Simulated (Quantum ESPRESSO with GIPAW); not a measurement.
# Strain and the 11B shielding in BP

GIPAW runs (PBEsol, plane-wave PAW from pslibrary 1.0.0 recipes, cutoffs 55 and 330 Ry, one 12×12×7 mesh for all shielding runs; Quantum ESPRESSO with GIPAW, a patched development version; no spin-orbit coupling, no macroscopic shape term) on BP, space group P6_3mc before straining. The cell below is strained in the basal plane, with the c axis held, and the atoms are relaxed in pw.x at each strain, zero included.

```
CELL_PARAMETERS angstrom
3.18832 0.00000 0.00000
-1.59416 2.76116 0.00000
0.00000 0.00000 5.29007
ATOMIC_POSITIONS crystal
P 0.33333 0.66667 0.37459
P 0.66667 0.33333 0.87459
B 0.33333 0.66667 0.00041
B 0.66667 0.33333 0.50041
```

The cell is a computed entry of the Materials Project; it need not be the form that is stable at ambient conditions.

The bonds are those of B (atom 3; BP4). One row is withheld.

```csv
strain (%),mean bond (Å),σ_iso P (ppm),σ_iso B (ppm),span B (ppm)
-1.5,1.9435,455.88,134.88,12.6
-1.125,1.9484,454.93,133.95,11.2
-0.75,1.9532,453.88,133.01,10.0
0,1.9629,451.44,131.09,7.5
+0.375,1.9678,?,?,?
+0.75,1.9727,448.55,129.10,5.1
+1.5,1.9824,445.19,127.06,2.8
```

**Task.** Fit σ_iso of B against strain, judge whether a straight line is enough, and predict the withheld row at +0.375 %.

1. With n = 6: Σx = -1.125, Σy = 789.09, Σx² = 6.8906, Σxy = -165.356.

2. Slope b = (nΣxy − ΣxΣy)/(nΣx² − (Σx)²) = -2.61 ppm per %, intercept a = (Σy − bΣx)/n = 131.03 ppm.

3. Residuals (run less line), in the order of the table: -0.05, -0.01, +0.03, +0.06, +0.03, -0.06 ppm. They bend in one sense; the largest is 0.8 % of the range of σ, so a line serves for most purposes and a parabola takes up the rest: σ = 131.09 − 2.606 x − 0.052 x², with residuals of 0.01 ppm or less.

4. At +0.375 % (inside the fitted range) the line gives 130.05 ppm and the parabola 130.10 ppm.

5. The run gives:

```csv
strain (%),mean bond (Å),σ_iso P (ppm),σ_iso B (ppm),span B (ppm)
+0.375,1.9678,450.06,130.11,6.3
```

Prediction less run: the line misses by -0.06 ppm, the parabola by -0.01 ppm. By the parabola, a strain of +1 % changes σ of B by -2.66 ppm and one of −1 % by +2.55 ppm; the mean slope is -2.61 ppm per %, or 2.0 ppm for 0.01 Å of mean bond length. The shift moves the opposite way, scaled by the slope of a reference line. Over the table σ of P goes from 455.88 to 445.19 ppm. Zero strain is the database's lattice with relaxed atoms, not this functional's rest cell, and neither cutoff nor mesh was tested for the slopes. The omitted shape term, common to all sites, changes with strain too. This build of gipaw.x prints that it is not audited and that its numbers are no references by themselves. The relaxations ran on cheaper settings and stop at small residual forces, which adds noise that small residuals can't be told from. 11B is quadrupolar, so a real line also moves with the field gradient, which is not computed here.

Measured cost of this study's runs, whether or not they are used above (PBEsol, BP, 4 atoms), all on 4 MPI ranks of Arm Neoverse V2, shared host:

| program | run | k-mesh | cutoff | runs | wall time |
| --- | --- | --- | --- | --- | --- |
| Quantum ESPRESSO's pw.x | SCF | 7×7×4 | 55 Ry | 1 | 5.3 s |
| Quantum ESPRESSO's pw.x | relaxation of atoms | 10×10×6 | 50 Ry | 1 | 8.1 s |
| Quantum ESPRESSO's pw.x | SCF | 12×12×7 | 55 Ry | 7 | 11 to 13 s each |
| Quantum ESPRESSO's gipaw.x | NMR shieldings | 12×12×7 | 55 Ry | 7 | 1.9 to 2 min each |
| Quantum ESPRESSO's pw.x | relaxation of atoms | 12×12×7 | 50 Ry | 6 | 14 to 19 s each |

Each time is that of one step. Some steps read the files of earlier runs, which need not all be listed here.

[Banner, clock, file and message-heading lines were taken out of the pw.x and gipaw.x logs.]

[Logs are printed without paths, hosts, clocks, repeated set-up lines and the standing remarks that a program may print on its own settings, such as how far it seeks lower states.]

[Hosts, paths, dates, database ids (printed as entryN), source tags and the programs' standing remarks are cut or masked in the printed files.]

[This study's Quantum ESPRESSO runs used a patched development version (8.0dev).]
